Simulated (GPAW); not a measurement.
# ZnGeP2 (I-42d): changed settings of a GW run in GPAW, part 2 of 2

Aim: change inputs of a GW run on ZnGeP2 (I-42d) and see what moves.

GPAW 26.7.0; PBE and many-body steps on it, plane waves. Known limits of the many-body steps: not at the basis limit; no spin-orbit coupling.

So far. Step 2 (Base): The gap on the mesh goes from 1.40 eV to 1.83 eV, a correction of +0.43 eV. Step 3 (Fit frequency of the plasmon pole): Against G0W0 in GPAW (4×4×4 mesh, 128 bands, screening to 50 eV, Godby-Needs plasmon pole), the gap moves by −0.009 eV.

The database entry behind the starting cell differs from later determinations by our own check (c about 0.5 % long), so it need not match the best structure at ambient conditions.

## (5) More bands than the file holds

Level of this step: G0W0 on PBE, plane waves, PAW (GPAW).

File run.py:

```python
import json
import numpy as np
from gpaw.mpi import world
from gpaw.response.g0w0 import G0W0

gw = G0W0('full.gpw',
    filename='gw',
    kpts=[0, 11],
    bands=(24, 28),
    ecut=50,
    nbands=414,
    integrate_gamma='WS',
    ppa=True)
gw.calculate()
res = {mode: {k: v for k, v in r.items() if k != 'sigma_eskwn'}
       for mode, r in gw.all_results.items()}

if world.rank == 0:
    with open('result.json', 'w') as f:
        json.dump(res, f, default=lambda x: x.tolist())
```

On the command line:

```console
> mpirun -n 4 gpaw python run.py
```

Numbers of over 12 decimals in the logs are rounded to 6 here.

What it wrote:

```text
Using integrator: PointIntegrator
FrequencyGridDescriptor(from 0.000+0.000j to 0.000+27.211j eV, 2 points)
Nonperiodic BCs:  [False False False]
Using integrator: PointIntegrator
FrequencyGridDescriptor(from 0.000+0.000j to 0.000+27.211j eV, 2 points)
Nonperiodic BCs:  [False False False]
  ___  _ _ _
 |   || | | |
 | | || | | |
 |__ ||_____|
 |___|

BZ k-points: Symmetries present (total): 4

  [... matrices ...]
64 k-points: 4 x 4 x 4 Monkhorst-Pack grid + [1/8,1/8,1/8]
14 k-points in the irreducible part of the Brillouin zone
       k-points in crystal coordinates                weights
   0:     0.00000000    0.00000000    0.00000000          1/64
   1:     0.25000000   -0.25000000    0.00000000          4/64
   2:     0.25000000   -0.25000000    0.25000000          4/64
[...]
9:     0.50000000    0.25000000    0.25000000          8/64
          ...
  13:     0.50000000    0.50000000    0.50000000          1/64

Distributing spins, k-points and bands (1 x 2 x 4) over 4 processes
Number of blocks: 1

Quasi particle states:
k-points (IBZ indices): [0, 11]
Band range: (24, 28)
  [... matrices ...]
Computational parameters:
Plane wave cut-off: 50 eV
Number of bands: 414
Coulomb cutoff: None
Broadening: 0.1 eV

fxc modes: GW
Kernel: RPA
Using Godby-Needs plasmon-pole approximation:
  Fitting energy: i*E0, E0 = 1.000 Hartree
Summing all q:

Calculating screened Coulomb potential
No Coulomb truncation
FrequencyGridDescriptor(from 0.000+0.000j to 0.000+27.211j eV, 2 points)
Removing empty qpoint cache files...

Calculating chi0 body with:
    Ground state adapter containing:
    Number of spins: 1
    Number of kpoints: 64
    Number of irreducible kpoints: 14
    Number of completely occupied states: 26
    Number of partially occupied states: 26
    Occupied states memory: 25.390625 M / cpu

    Linear response parametrization:
    q_c: [0.0, 0.0, 0.0]
    Number of frequency points: 2
    Planewave cutoff: 50.0
    Number of bands: 414
    Number of planewaves: 123
    Broadening (eta): 1e-06
    comm.size: 4
    kncomm.size: 4
    blockcomm.size: 1

    Memory estimate of potentially large arrays:
        chi0_wGG: 0.461700 M / cpu
Integrating chi0 body.

Symmetries of q_c:
    Direct symmetries (Uq -> q): 4
    Indirect symmetries (TUq -> q): 4
In total 8 allowed symmetries.

  [... matrices ...]
14 groups of equivalent kpoints. 78.125% reduction.

Integral kind: response function

--- the script ended with ---
AssertionError: Increase GS-nbands or decrease chi0-nbands!
```

Wall time 13 s (4 MPI ranks of Arm Neoverse V1, shared host); peak memory 1.4 GiB.

The run stopped with an error after 13 s.

The program's words: AssertionError: Increase GS-nbands or decrease chi0-nbands!

The fault put into this input: more bands than the file holds.

## (6) No empty band in the sums

Edit run.py of step 5 so:

```diff
@@ -10,3 +10,3 @@
     ecut=50,
-    nbands=414,
+    nbands=26,
     integrate_gamma='WS',
```

On the command line:

```console
> mpirun -n 4 gpaw python run.py
```

What it wrote:

```text
Using integrator: PointIntegrator
FrequencyGridDescriptor(from 0.000+0.000j to 0.000+27.211j eV, 2 points)
Nonperiodic BCs:  [False False False]
Using integrator: PointIntegrator
FrequencyGridDescriptor(from 0.000+0.000j to 0.000+27.211j eV, 2 points)
Nonperiodic BCs:  [False False False]
  ___  _ _ _
 |   || | | |
 | | || | | |
 |__ ||_____|
 |___|

BZ k-points: Symmetries present (total): 4

  [... matrices ...]
64 k-points: 4 x 4 x 4 Monkhorst-Pack grid + [1/8,1/8,1/8]
14 k-points in the irreducible part of the Brillouin zone
       k-points in crystal coordinates                weights
   0:     0.00000000    0.00000000    0.00000000          1/64
   1:     0.25000000   -0.25000000    0.00000000          4/64
   2:     0.25000000   -0.25000000    0.25000000          4/64
[...]
9:     0.50000000    0.25000000    0.25000000          8/64
          ...
  13:     0.50000000    0.50000000    0.50000000          1/64

Distributing spins, k-points and bands (1 x 2 x 4) over 4 processes
Number of blocks: 1

Quasi particle states:
k-points (IBZ indices): [0, 11]
Band range: (24, 28)
  [... matrices ...]
Computational parameters:
Plane wave cut-off: 50 eV
Number of bands: 26
Coulomb cutoff: None
Broadening: 0.1 eV

fxc modes: GW
Kernel: RPA
Using Godby-Needs plasmon-pole approximation:
  Fitting energy: i*E0, E0 = 1.000 Hartree
Summing all q:

Calculating screened Coulomb potential
No Coulomb truncation
FrequencyGridDescriptor(from 0.000+0.000j to 0.000+27.211j eV, 2 points)
Removing empty qpoint cache files...

Calculating chi0 body with:
    Ground state adapter containing:
    Number of spins: 1
    Number of kpoints: 64
    Number of irreducible kpoints: 14
    Number of completely occupied states: 26
    Number of partially occupied states: 26
[...]
Number of frequency points: 2
    Planewave cutoff: 50.0
    Number of bands: 26
    Number of planewaves: 123
    Broadening (eta): 1e-06
    comm.size: 4
    kncomm.size: 4
    blockcomm.size: 1

    Memory estimate of potentially large arrays:
        chi0_wGG: 0.461700 M / cpu
Integrating chi0 body.

Symmetries of q_c:
    Direct symmetries (Uq -> q): 4
    Indirect symmetries (TUq -> q): 4
In total 8 allowed symmetries.

  [... matrices ...]
14 groups of equivalent kpoints. 78.125% reduction.

Integral kind: response function
Integrating chi0 head and wings.

Symmetries of q_c:
    Direct symmetries (Uq -> q): 4
    Indirect symmetries (TUq -> q): 4
In total 8 allowed symmetries.

  [... matrices ...]
14 groups of equivalent kpoints. 78.125% reduction.

Integral kind: response function wings

Calculating chi0 body with:
    Ground state adapter containing:
    Number of spins: 1
    Number of kpoints: 64
    Number of irreducible kpoints: 14
    Number of completely occupied states: 26
    Number of partially occupied states: 26
    Occupied states memory: 25.390625 M / cpu

    Linear response parametrization:
[... the further q-points ...]

Results:
f:      Occupation numbers
eps:     KS-eigenvalues [eV]
vxc:     KS vxc [eV]
exx:     Exact exchange [eV]
sigma:   Self-energies [eV]
dsigma:  Self-energy derivatives
Z:       Renormalization factors
qp:      QP-energies [eV]

k-point 0 (0): (0.000, 0.000, 0.000)                GW
band       f     eps     vxc     exx   sigma  dsigma       Z      qp
                                                                   GW
  24   1.000   5.136 -16.003 -17.754     nan     nan     nan     nan
  25   1.000   5.193 -16.032 -17.816     nan     nan     nan     nan
  26   0.000   6.701 -15.485 -11.218     nan     nan     nan     nan
[...]
k-point 1 (11): (0.500, 0.500, 0.000)                GW
band       f     eps     vxc     exx   sigma  dsigma       Z      qp
                                                                   GW
[...]
26   0.000   6.594 -14.017 -10.096     nan     nan     nan     nan
  27   0.000   6.594 -14.017 -10.096     nan     nan     nan     nan
```

It took 35 s on 4 MPI ranks; peak memory 3.5 GiB.

The run ended normally, though the input holds a fault or crude settings.

The fault put into this input: no empty band in the sums.

## (7) Side by side

Times are wall times on 4 MPI ranks of Arm Neoverse V1, shared host, good to a factor of about two.

```csv
run,mesh,bands,screening cutoff (eV),DFT gap (eV),gap on the mesh (eV),direct (eV),time
base,4×4×4,128,50,1.402,1.828,1.828,7.3 min
fit frequency of the plasmon pole,4×4×4,128,50,1.402,1.818,1.818,7.4 min
low response cutoff,4×4×4,128,20,1.402,1.634,1.634,7.1 min
```

## (8) Summary of results

| Quantity | Value |
| --- | --- |
| base | 1.828 eV |
| fit frequency of the plasmon pole | 1.818 eV |
| low response cutoff | 1.634 eV |
| known limits | not at the basis limit; no spin-orbit coupling |

What this shows: Fit frequency of the plasmon pole: −0.009 eV against base (keys changed: E0). Low response cutoff: −0.194 eV against base (keys changed: ecut_chi). Bands and cutoff are finite, so the gap is not at the basis limit. The miss can reach some tenths of an eV and take either sign; the mesh is an error of its own. These stock PAW sets were not made for GW; the filled d or f shell of Ge lies in the frozen core, which bears on start and correction. In the G0W0 runs levels were corrected at 2 k points alone, so a gap called «on the mesh» is the least over those, and an edge elsewhere would be missed. The many-body steps are scalar-relativistic: spin-orbit coupling is not in them.

[Paths, hosts, dates, memory and timing lines, banners, echoed tables and standing remarks are left out of the program output.]

[Logs are printed without paths, hosts, clocks, repeated set-up lines and the standing remarks that a program may print on its own settings, such as how far it seeks lower states.]

[Runs of the session that timed out or met a known fault of the program may be left out.]

[Hosts, paths, dates, database ids (printed as entryN), source tags and the programs' standing remarks are cut or masked in the printed files.]
